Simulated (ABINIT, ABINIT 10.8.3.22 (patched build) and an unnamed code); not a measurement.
## BaLiF3 (Pm-3m): Bethe-Salpeter spectra with ABINIT

Wanted: excitons and ε₂ of BaLiF3 (Pm-3m), with cost.

Main program and level: ABINIT 10.8.3.22 (patched build) and the unnamed code; LDA and many-body steps on it, plane waves.

## 1. The structure

The structure is cubic, space group Pm-3m (No. 221). Conventional cell: a = 3.989 Å, b = 3.989 Å, c = 3.989 Å, α = 90.00°, β = 90.00°, γ = 90.00°. Ba has 12 F at 2.82 Å nearest. Nearest to Li lie 6 F at 1.99 Å. Nearest to F lie 2 Li at 1.99 Å and 4 Ba at 2.82 Å. Farther neighbours and most contacts between anions are not listed.

The cell and positions are those that the Materials Project relaxed with its own functionals (PBE, PBE+U or r2SCAN), kept fixed. Spin-orbit coupling is left out unless a step names it.

## 2. Empty states on the mesh, 2×2×2 mesh, 52 bands

This step: ABINIT 10.8.3.22 (patched build); DFT, LDA, plane waves, norm-conserving pseudopotentials.

The sums over transitions need many empty states on a uniform mesh; this step solves for them.

The input, run.abi:

```
acell 3*1.0 Angstrom
rprim 
  3.988581640000 0.000000000000 0.000000000000
  0.000000000000 3.988581640000 0.000000000000
  0.000000000000 0.000000000000 3.988581640000
ntypat 3
znucl 56 3 9
natom 5
typat 1 2 3 3 3
xred 
  0.000000000000 0.000000000000 0.000000000000
  0.500000000000 0.500000000000 0.500000000000
  0.000000000000 0.500000000000 0.500000000000
  0.500000000000 0.500000000000 0.000000000000
  0.500000000000 0.000000000000 0.500000000000
pp_dirpath "pseudos"
pseudos "Ba.upf, Li.upf, F.upf"
ecut 36
ngkpt 2 2 2
nshiftk 1
shiftk 0 0 0
kptopt 1
chksymbreak 0
iscf -2
irdden 1
istwfk *1
nband 52
nbdbuf 4
tolwfr 1e-09
nstep 60
prtvol 0
indata_prefix "in"
outdata_prefix "out"
tmpdata_prefix "tmp"
```

Run with:

```
> abinit run.abi > log
```

Numbers of over 12 decimals in the logs are rounded to 6 here.

Output:

```text
.Version 10.8.3.22 of ABINIT. v10.8.2 released Aug 2026.

 Symmetries : space group Pm -3 m (#221); Bravais cP (primitive cubic)
[... echo of the input left out ...]
== DATASET  1 ==================================================================
-   mpi_nproc: 1, omp_nthreads: -1 (-1 if OMP is not activated)

--- !DatasetInfo
iteration_state: {dtset: 1, }
dimensions: {natom: 5, nkpt: 4, mband: 52, nsppol: 1, nspinor: 1, nspden: 1, mpw: 4468, }
cutoff_energies: {ecut:  36.0, pawecutdg:  -1.0, }
[...]
0.84660    0.86703    0.94439    0.94439    0.94439    0.99102    0.99102    1.09032
   1.09032    1.09032    1.21110    1.21110    1.30526    1.34520    1.34520    1.34520
   1.36537    1.36537    1.41185    1.41185
 prteigrs : prtvol=0 or 1, do not print more k-points.

== END DATASET(S) ==============================================================
================================================================================

 -outvars: echo values of variables after computation  --------
            nband          52
             nkpt           4
          spgroup         221
 [... the other variables as echoed above ...]

 Calculation completed.
```

Run time: 16 s. Hardware: 1 MPI rank of Arm Neoverse V2, shared host; peak memory 0.07 GiB.

Numbers from this step:

- gap: 6.550 eV
- k of the valence top: 0, 0, 0
- k of the conduction bottom: 0, 0, 0
- least direct gap: 6.550 eV
- k points computed: 4
- lowest point of the top converged band, above the valence top: 32.36 eV

On this mesh the gap is 6.550 eV.

The density comes from a self-consistent run that is not shown.

## 3. Screening, 2×2×2 mesh, 48 bands, screening to 98 eV

The RPA dielectric matrix is built and inverted for each q.

This step: RPA screening on LDA, plane waves, norm-conserving pseudopotentials.

Edit run.abi of step 2 so:

```diff
@@ -23,10 +23,11 @@
 chksymbreak 0
-iscf -2
-irdden 1
 istwfk *1
-nband 52
-nbdbuf 4
-tolwfr 1e-09
-nstep 60
-prtvol 0
+occopt 1
+irdwfk 1
+optdriver 3
+nband 48
+ecuteps 3.6
+inclvkb 2
+awtr 1
+symchi 1
 indata_prefix "in"
```

Run with:

```
> abinit run.abi > log
```

Output:

```text
.Version 10.8.3.22 of ABINIT. v10.8.2 released Aug 2026.

 Symmetries : space group Pm -3 m (#221); Bravais cP (primitive cubic)
[... echo of the input left out ...]
== DATASET  1 ==================================================================
-   mpi_nproc: 1, omp_nthreads: -1 (-1 if OMP is not activated)

--- !DatasetInfo
iteration_state: {dtset: 1, }
dimensions: {natom: 5, nkpt: 4, mband: 48, nsppol: 1, nspinor: 1, nspden: 1, mpw: 4468, }
cutoff_energies: {ecut:  36.0, pawecutdg:  -1.0, }
[...]
--------------------------------------------------------------------------------
[... chi0 elements left out ...]
 For q-point:  0.000010 0.000020 0.000030
  dielectric constant =   2.6690
  dielectric constant without local fields =   2.8593

  Average fulfillment of the sum rule on Im[epsilon] for q-point    1 :     32.13  [%]
[... wings left out ...]
  q-point number  2        q = ( 0.500000, 0.000000, 0.000000) [r.l.u.]
--------------------------------------------------------------------------------
[... chi0 elements left out ...]
  Average fulfillment of the sum rule on Im[epsilon] for q-point    2 :     42.74  [%]

 [... 2 further q-points ...]
```

Wall time 8.2 s (1 MPI rank); peak memory 0.19 GiB.

This step gave:

| Item | Value |
| --- | --- |
| ε∞ with local fields, on this mesh, along the program's q direction | 2.669 |
| the same without local fields | 2.859 |
| plasma frequency | 27.18 eV |
| plane waves in the screening matrix | 147 |

Local fields lower ε∞ by 7 %. On a Γ-centred mesh this coarse the value itself is usually too large, while a short band sum pulls it down.

## 4. Self-energy, 2×2×2 mesh, 48 bands, screening to 98 eV

The self-energy is evaluated for the states that the input lists, and the levels follow from it, in one-shot runs by the linearised quasiparticle equation.

This step: G0W0 on LDA, plane waves, norm-conserving pseudopotentials.

Edit run.abi of step 3 so:

```diff
@@ -26,8 +26,15 @@
 irdwfk 1
-optdriver 3
+optdriver 4
 nband 48
+gwcalctyp 0
+ecutsigx 36
+symsigma 1
+nkptgw 1
+kptgw 
+  0.0000000000 0.0000000000 0.0000000000
+bdgw 
+  15 19
 ecuteps 3.6
-inclvkb 2
-awtr 1
-symchi 1
+irdscr 1
+ppmodel 1
 indata_prefix "in"
```

Run with:

```
> abinit run.abi > log
```

Output:

```text
.Version 10.8.3.22 of ABINIT. v10.8.2 released Aug 2026.

 Symmetries : space group Pm -3 m (#221); Bravais cP (primitive cubic)
[... echo of the input left out ...]
== DATASET  1 ==================================================================
-   mpi_nproc: 1, omp_nthreads: -1 (-1 if OMP is not activated)

--- !DatasetInfo
iteration_state: {dtset: 1, }
dimensions: {natom: 5, nkpt: 4, mband: 48, nsppol: 1, nspinor: 1, nspden: 1, mpw: 4468, }
cutoff_energies: {ecut:  36.0, pawecutdg:  -1.0, }
[...]
17   1.789 -22.500 -29.824   5.457   0.803  -0.245 -23.999  -1.500   0.290
       18   8.340 -10.222  -4.967  -2.868   0.880  -0.136  -8.120   2.102  10.442
       19   8.340 -10.222  -4.967  -2.868   0.880  -0.136  -8.120   2.102  10.442

== END DATASET(S) ==============================================================
================================================================================

 -outvars: echo values of variables after computation  --------
           etotal      0.0000000000E+00
            nband          48
             nkpt           4
          spgroup         221
 [... the other variables as echoed above ...]

 Calculation completed.
```

Elapsed: 3.4 s, on 1 MPI rank; peak memory 0.22 GiB.

Numbers from this step:

* G0W0 gap on the points computed: 10.15 eV
* starting gap on the mesh: 6.550 eV
* k of the valence top: 0, 0, 0
* k of the conduction bottom: 0, 0, 0
* least direct G0W0 gap on the computed points: 10.15 eV

The gap on the mesh goes from 6.55 eV to 10.15 eV, a correction of +3.60 eV.

The gap opens by 3.602 eV; the next steps shift the empty bands rigidly by 3.602 eV.

## 5. Excitons

Light makes an electron and a hole together. The Bethe-Salpeter equation adds their screened attraction and their exchange, in a window of bands around the gap.

This step: Bethe-Salpeter equation on LDA with a scissors shift, plane waves, norm-conserving pseudopotentials.

Edit run.abi of step 4 so:

```diff
@@ -26,15 +26,17 @@
 irdwfk 1
-optdriver 4
-nband 48
-gwcalctyp 0
-ecutsigx 36
-symsigma 1
-nkptgw 1
-kptgw 
-  0.0000000000 0.0000000000 0.0000000000
-bdgw 
-  15 19
+optdriver 99
+bs_calctype 1
+mbpt_sciss 3.602 eV
+bs_loband 9
+nband 23
+bs_exchange_term 1
+bs_coulomb_term 11
+bs_coupling 0
+bs_algorithm 1
+bs_freq_mesh 0 16 0.1 eV
+zcut 0.15 eV
 ecuteps 3.6
+ecutwfn 18
+inclvkb 2
 irdscr 1
-ppmodel 1
 indata_prefix "in"
```

Run with:

```
> abinit run.abi > log
```

Output:

```text
.Version 10.8.3.22 of ABINIT. v10.8.2 released Aug 2026.

 Symmetries : space group Pm -3 m (#221); Bravais cP (primitive cubic)
[... echo of the input left out ...]
== DATASET  1 ==================================================================
-   mpi_nproc: 1, omp_nthreads: -1 (-1 if OMP is not activated)

--- !DatasetInfo
iteration_state: {dtset: 1, }
dimensions: {natom: 5, nkpt: 4, mband: 23, nsppol: 1, nspinor: 1, nspden: 1, mpw: 1596, }
cutoff_energies: {ecut:  18.0, pawecutdg:  -1.0, }
electrons: {nelect:   3.40000000E+01, charge:   0.00000000E+00, occopt:   1.00000000E+00, tsmear:   1.00000000E-02, }

 Exciton: Calculation of dielectric properties by solving the Bethe-Salpeter equation
 in frequency domain and reciprocal space on a transitions basis set.
 Based on a program developed by L. Reining, V. Olevano, F. Sottile,
 S. Albrecht, and G. Onida. Incorporated in ABINIT by M. Giantomassi.

.Using double precision arithmetic ; gwpc =  8

[... cell and pseudopotentials left out ...]
--------------------------------------------------------------------------------

 ==== K-mesh for the wavefunctions ====
 Number of points in the irreducible wedge :     4
[... list of points left out ...]
 Together with 48 symmetry operations and time-reversal symmetry
 yields     8 points in the full Brillouin Zone.

 ==== Q-mesh for the screening function ====
 Number of points in the irreducible wedge :     4
[... list of points left out ...]
 Together with 48 symmetry operations and time-reversal symmetry
 yields     8 points in the full Brillouin Zone.

 vcoul_init : cutoff-mode = AUXILIARY_FUNCTION
 q-points for optical limit:   1
     1)      0.000010    0.000020    0.000030
 setmesh: FFT mesh size selected  =    24x   24x   24
          total number of points  =        13824

 ==== Fundamental parameters for the solution of the Bethe-Salpeter equation: ====
 Algorithm: Direct diagonalization.
 Dimension of the v, W matrices,  npweps  = 147
 Cutoff for the wavefunctions,    npwwfn  = 1551
 Number of k-points in the IBZ,   nkibz   = 4
 Highest empty band included,     nband   = 23
 === Spin UP ===
 Number of resonant transitions          432
 Lowest occupied state                   9
 Highest occupied state                  17
 Lowest unoccupied state                 18
 Highest unoccupied state                23
 Minimum frequency [eV]           Emin    =   0.00
 Maximum frequency [eV]           Emax    =  16.00
 Frequency step [eV]              dE      =   0.10
 Lorentzian broadening [eV]       eta     =   0.15
 RPA L0 with KS energies and KS wavefunctions
 Scissors operator energy [eV] =          3.60
 Local fields effects (v term) included
 Excitonic effects (W term) included
 Full W_GG' included
 W is read from an external SCR file
 Resonant-only calculation (Hermitian case)

 Calculating epsilon_Macro(q-->0,w), along the following directions:
 q = (  1.199603  0.000000  0.000000) [r.l.u.]
 q = (  0.000000  1.199603  0.000000) [r.l.u.]
 q = (  0.000000  0.000000  1.199603) [r.l.u.]
 q = (  1.199603  0.000000  0.000000) [r.l.u.]
 q = (  0.000000  1.199603  0.000000) [r.l.u.]
 q = (  0.000000  0.000000  1.199603) [r.l.u.]
 Number of electrons calculated from density =   33.9429; Expected =   34.0000
 average of density, n =  0.079268
 r_s =    1.4441
 omega_plasma =   27.1584 [eV]

. Writing resonant excitonic Hamiltonian on file out_BSR; file size=   0.00 [Gb].
 Direct diagonalization of the resonant excitonic Hamiltonian, Matrix size= 432
. Using LAPACK sequential version.
 Excitonic eigenvalues in eV up to n=   32
   8.41020   8.41021   8.41024   8.44162   8.44194   8.44194   9.19014   9.19023
   9.19221   9.22819   9.22821   9.22822   9.58231   9.58237   9.59259   9.81413
   9.82248   9.82271   9.94429   9.94438   9.95407  10.03360  10.03366  10.03865
  10.03866  10.03885  10.05536  10.10994  10.11045  10.11046  10.21868  10.21870

 First excitonic eigenvalue=    8.41 [eV]
 Last  excitonic eigenvalue=   19.85 [eV]

 GW  direct gap      10.15  0.00 [eV]
 EXC direct gap       8.41  0.00 [eV]
 EXC binding energy   1.74  0.00 [eV]

 Excitonic eigenvalues up to the GW energy gap [eV]
  1 (  8.41  0.00)
  2 (  8.41  0.00)
  3 (  8.41  0.00)
  4 (  8.44  0.00)
  5 (  8.44  0.00)
  6 (  8.44  0.00)
[...]
28 ( 10.11  0.00)
 29 ( 10.11  0.00)
 30 ( 10.11  0.00)

 Macroscopic dielectric function:
 omega [eV] <KS_RPA_nlf>  <GW_RPA_nlf>  <BSE>
   0.0000   2.0303   0.0000   1.7462   0.0000   1.9320   0.0000
   0.1000   2.0304   0.0004   1.7463   0.0001   1.9321   0.0003
   0.2000   2.0307   0.0007   1.7464   0.0003   1.9323   0.0005
   0.3000   2.0313   0.0011   1.7466   0.0004   1.9328   0.0008
   0.4000   2.0322   0.0015   1.7469   0.0005   1.9334   0.0011
   0.5000   2.0333   0.0018   1.7473   0.0007   1.9342   0.0013
   0.6000   2.0346   0.0022   1.7478   0.0008   1.9351   0.0016
   0.7000   2.0362   0.0026   1.7484   0.0009   1.9363   0.0019
   0.8000   2.0381   0.0030   1.7490   0.0011   1.9376   0.0021
   0.9000   2.0402   0.0033   1.7498   0.0012   1.9391   0.0024

 Writing KS-RPA macroscopic dielectric function without local fields to file: out_RPA_NLF_MDF
 Writing GW-RPA macroscopic dielectric function without local fields to file: out_GW_NLF_MDF
 Writing EXC Macroscopic dielectric function to file: out_EXC_MDF

== END DATASET(S) ==============================================================
================================================================================

 -outvars: echo values of variables after computation  --------
           etotal      0.0000000000E+00
            nband          23
             nkpt           4
          spgroup         221
 [... the other variables as echoed above ...]

 Calculation completed.
```

Wall time 14 s (1 MPI rank); peak memory 0.08 GiB.

Numbers from this step:

| Item | Value |
| --- | --- |
| direct gap of the transition levels | 10.15 eV |
| transitions in the window | 432 |
| first strong exciton (over a fiftieth of the strongest listed) | 9.190 eV |
| lowest state | 8.410 eV |
| binding of the lowest state below the direct gap | 1.742 eV |
| Coulomb term of one mesh cell | 1.921 eV |

The binding is 0.91 times the screened Coulomb term of one mesh cell (1.92 eV), so it is not shown settled.

The lowest state lies at 8.410 eV, 1.742 eV under the direct gap.

Lines within 3 meV are set at the lowest of them, and the highest group, which the list may cut short, is left out. Exciton lines, with heights relative to the strongest:

```tsv
position (eV)	lines merged	oscillator strength, relative
8.410	3	0.0
8.442	3	0.0
9.190	3	100
9.228	3	0.1
9.582	2	30
9.593	1	15
```

The ε₂ has structure finer than the step of the table below, so its rows give means over 0.5 eV, whole bins alone (the curve runs from 0 to 15.9 eV). Peaks (eV: height): BSE 9.20: 11.6, 10.70: 3.00, 12.50: 3.71, 14.60: 2.37; no electron-hole interaction 11.00: 3.09, 11.70: 5.30, 13.00: 6.08, 14.70: 3.69, 15.40: 2.56; Kohn-Sham, no shift 7.40: 3.08, 8.10: 5.31, 9.40: 6.08, 11.10: 3.68, 11.80: 2.56, 13.00: 2.61.

Mean over the three Cartesian directions of q; broadening 0.15 eV; transition window only. Limits: finite bands, cutoff and mesh; no spin-orbit coupling; coarse k mesh; exciton not shown settled in the k mesh. ε₂ against photon energy; means over each step:

```tsv
photon energy (eV)	BSE	no electron-hole interaction	Kohn-Sham, no shift
0.5	0.00134	6.7e-4	0.00184
1.0	0.00269	0.00134	0.00372
1.5	0.00410	0.00204	0.00580
2.0	0.00572	0.00277	0.00811
2.5	0.00752	0.00357	0.0108
3.0	0.00959	0.00444	0.0141
3.5	0.0121	0.00541	0.0183
4.0	0.0151	0.00654	0.0238
4.5	0.0190	0.00782	0.0314
5.0	0.0241	0.00934	0.0428
5.5	0.0310	0.0112	0.0615
6.0	0.0411	0.0134	0.0969
6.5	0.0565	0.0163	0.187
7.0	0.0824	0.0199	0.712
7.5	0.132	0.0248	2.31
8.0	0.251	0.0318	4.19
8.5	0.711	0.0420	1.85
9.0	5.57	0.0586	3.00
9.5	6.23	0.0890	4.33
10.0	2.12	0.161	1.25
10.5	1.89	0.478	1.37
11.0	1.42	2.15	2.67
11.5	1.63	3.78	1.52
12.0	1.13	2.39	1.55
12.5	2.52	2.49	1.000
13.0	1.51	4.66	2.33
13.5	1.07	1.61	0.799
14.0	0.696	1.07	0.185
14.5	1.68	2.60	0.151
15.0	0.731	1.63	0.114
15.5	0.236	1.74	0.114
```

## 6. Triplet (no exchange term)

Edit run.abi of step 5 so:

```diff
@@ -30,4 +30,4 @@
 bs_loband 9
-nband 23
-bs_exchange_term 1
+nband 20
+bs_exchange_term 0
 bs_coulomb_term 11
@@ -35,3 +35,3 @@
 bs_algorithm 1
-bs_freq_mesh 0 16 0.1 eV
+bs_freq_mesh 0 14 0.1 eV
 zcut 0.15 eV
```

Run with:

```
> abinit run.abi > log
```

Output:

```text
.Version 10.8.3.22 of ABINIT. v10.8.2 released Aug 2026.

 Symmetries : space group Pm -3 m (#221); Bravais cP (primitive cubic)
[... echo of the input left out ...]
== DATASET  1 ==================================================================
-   mpi_nproc: 1, omp_nthreads: -1 (-1 if OMP is not activated)

--- !DatasetInfo
iteration_state: {dtset: 1, }
dimensions: {natom: 5, nkpt: 4, mband: 20, nsppol: 1, nspinor: 1, nspden: 1, mpw: 1596, }
cutoff_energies: {ecut:  18.0, pawecutdg:  -1.0, }
electrons: {nelect:   3.40000000E+01, charge:   0.00000000E+00, occopt:   1.00000000E+00, tsmear:   1.00000000E-02, }

 Exciton: Calculation of dielectric properties by solving the Bethe-Salpeter equation
 in frequency domain and reciprocal space on a transitions basis set.
 Based on a program developed by L. Reining, V. Olevano, F. Sottile,
 S. Albrecht, and G. Onida. Incorporated in ABINIT by M. Giantomassi.

.Using double precision arithmetic ; gwpc =  8

[... cell and pseudopotentials left out ...]
--------------------------------------------------------------------------------

 ==== K-mesh for the wavefunctions ====
 Number of points in the irreducible wedge :     4
[... list of points left out ...]
 Together with 48 symmetry operations and time-reversal symmetry
 yields     8 points in the full Brillouin Zone.

 ==== Q-mesh for the screening function ====
 Number of points in the irreducible wedge :     4
[... list of points left out ...]
 Together with 48 symmetry operations and time-reversal symmetry
 yields     8 points in the full Brillouin Zone.

 vcoul_init : cutoff-mode = AUXILIARY_FUNCTION
 q-points for optical limit:   1
     1)      0.000010    0.000020    0.000030
 setmesh: FFT mesh size selected  =    24x   24x   24
[...]
average of density, n =  0.079268
 r_s =    1.4441
 omega_plasma =   27.1584 [eV]

. Writing resonant excitonic Hamiltonian on file out_BSR; file size=   0.00 [Gb].
 Direct diagonalization of the resonant excitonic Hamiltonian, Matrix size= 216
. Using LAPACK sequential version.
 Excitonic eigenvalues in eV up to n=   32
   8.40077   8.40078   8.40124   8.41911   8.41927   8.41927   9.15145   9.15305
   9.15309   9.21302   9.21303   9.21337   9.60122   9.60142   9.60172   9.78662
   9.78676   9.78726   9.92043   9.92110   9.92172  10.03445  10.03580  10.03666
  10.05390  10.05473  10.06827  10.11155  10.11266  10.12029  10.20495  10.20521

 First excitonic eigenvalue=    8.40 [eV]
 Last  excitonic eigenvalue=   15.05 [eV]

 GW  direct gap      10.15  0.00 [eV]
 EXC direct gap       8.40  0.00 [eV]
 EXC binding energy   1.75  0.00 [eV]

 Excitonic eigenvalues up to the GW energy gap [eV]
  1 (  8.40  0.00)
  2 (  8.40  0.00)
  3 (  8.40  0.00)
[...]
29 ( 10.11  0.00)
 30 ( 10.12  0.00)

 Macroscopic dielectric function:
 omega [eV] <KS_RPA_nlf>  <GW_RPA_nlf>  <BSE>
   0.0000   1.7805   0.0000   1.5529   0.0000   1.6926   0.0000
   0.1000   1.7806   0.0003   1.5530   0.0001   1.6927   0.0002
   0.2000   1.7809   0.0006   1.5531   0.0002   1.6929   0.0004
[...]
0.8000   1.7872   0.0025   1.5553   0.0009   1.6973   0.0018
   0.9000   1.7890   0.0029   1.5559   0.0010   1.6985   0.0020

 Writing KS-RPA macroscopic dielectric function without local fields to file: out_RPA_NLF_MDF
 Writing GW-RPA macroscopic dielectric function without local fields to file: out_GW_NLF_MDF
 Writing EXC Macroscopic dielectric function to file: out_EXC_MDF

== END DATASET(S) ==============================================================
================================================================================

 -outvars: echo values of variables after computation  --------
           etotal      0.0000000000E+00
            nband          20
             nkpt           4
          spgroup         221
 [... the other variables as echoed above ...]

 Calculation completed.
```

It took 6.4 s on 1 MPI rank; peak memory 0.08 GiB.

The lowest triplet lies at 8.401 eV; without spin-orbit coupling triplets are dark, so no spectrum is read.

(Continued in part 2 of 3.)

[Paths, hosts, dates, memory and timing lines, banners, echoed tables and standing remarks are left out of the program output.]

[Logs are printed without paths, hosts, clocks, repeated set-up lines and the standing remarks that a program may print on its own settings, such as how far it seeks lower states.]

[Runs of the session that timed out or met a known fault of the program may be left out.]

[Hosts, paths, dates, database ids (printed as entryN), source tags and the programs' standing remarks are cut or masked in the printed files.]

[G0W0 gaps are taken among the corrected bands and points alone; a level outside them can change the order at an edge.]

[Where the unnamed code stands beside ABINIT at settings called matched, ABINIT's density can come from a denser mesh and the files from another edition; pairs whose starting gaps differed by over 0.03 eV were left out, so agreement reads better than it is.]
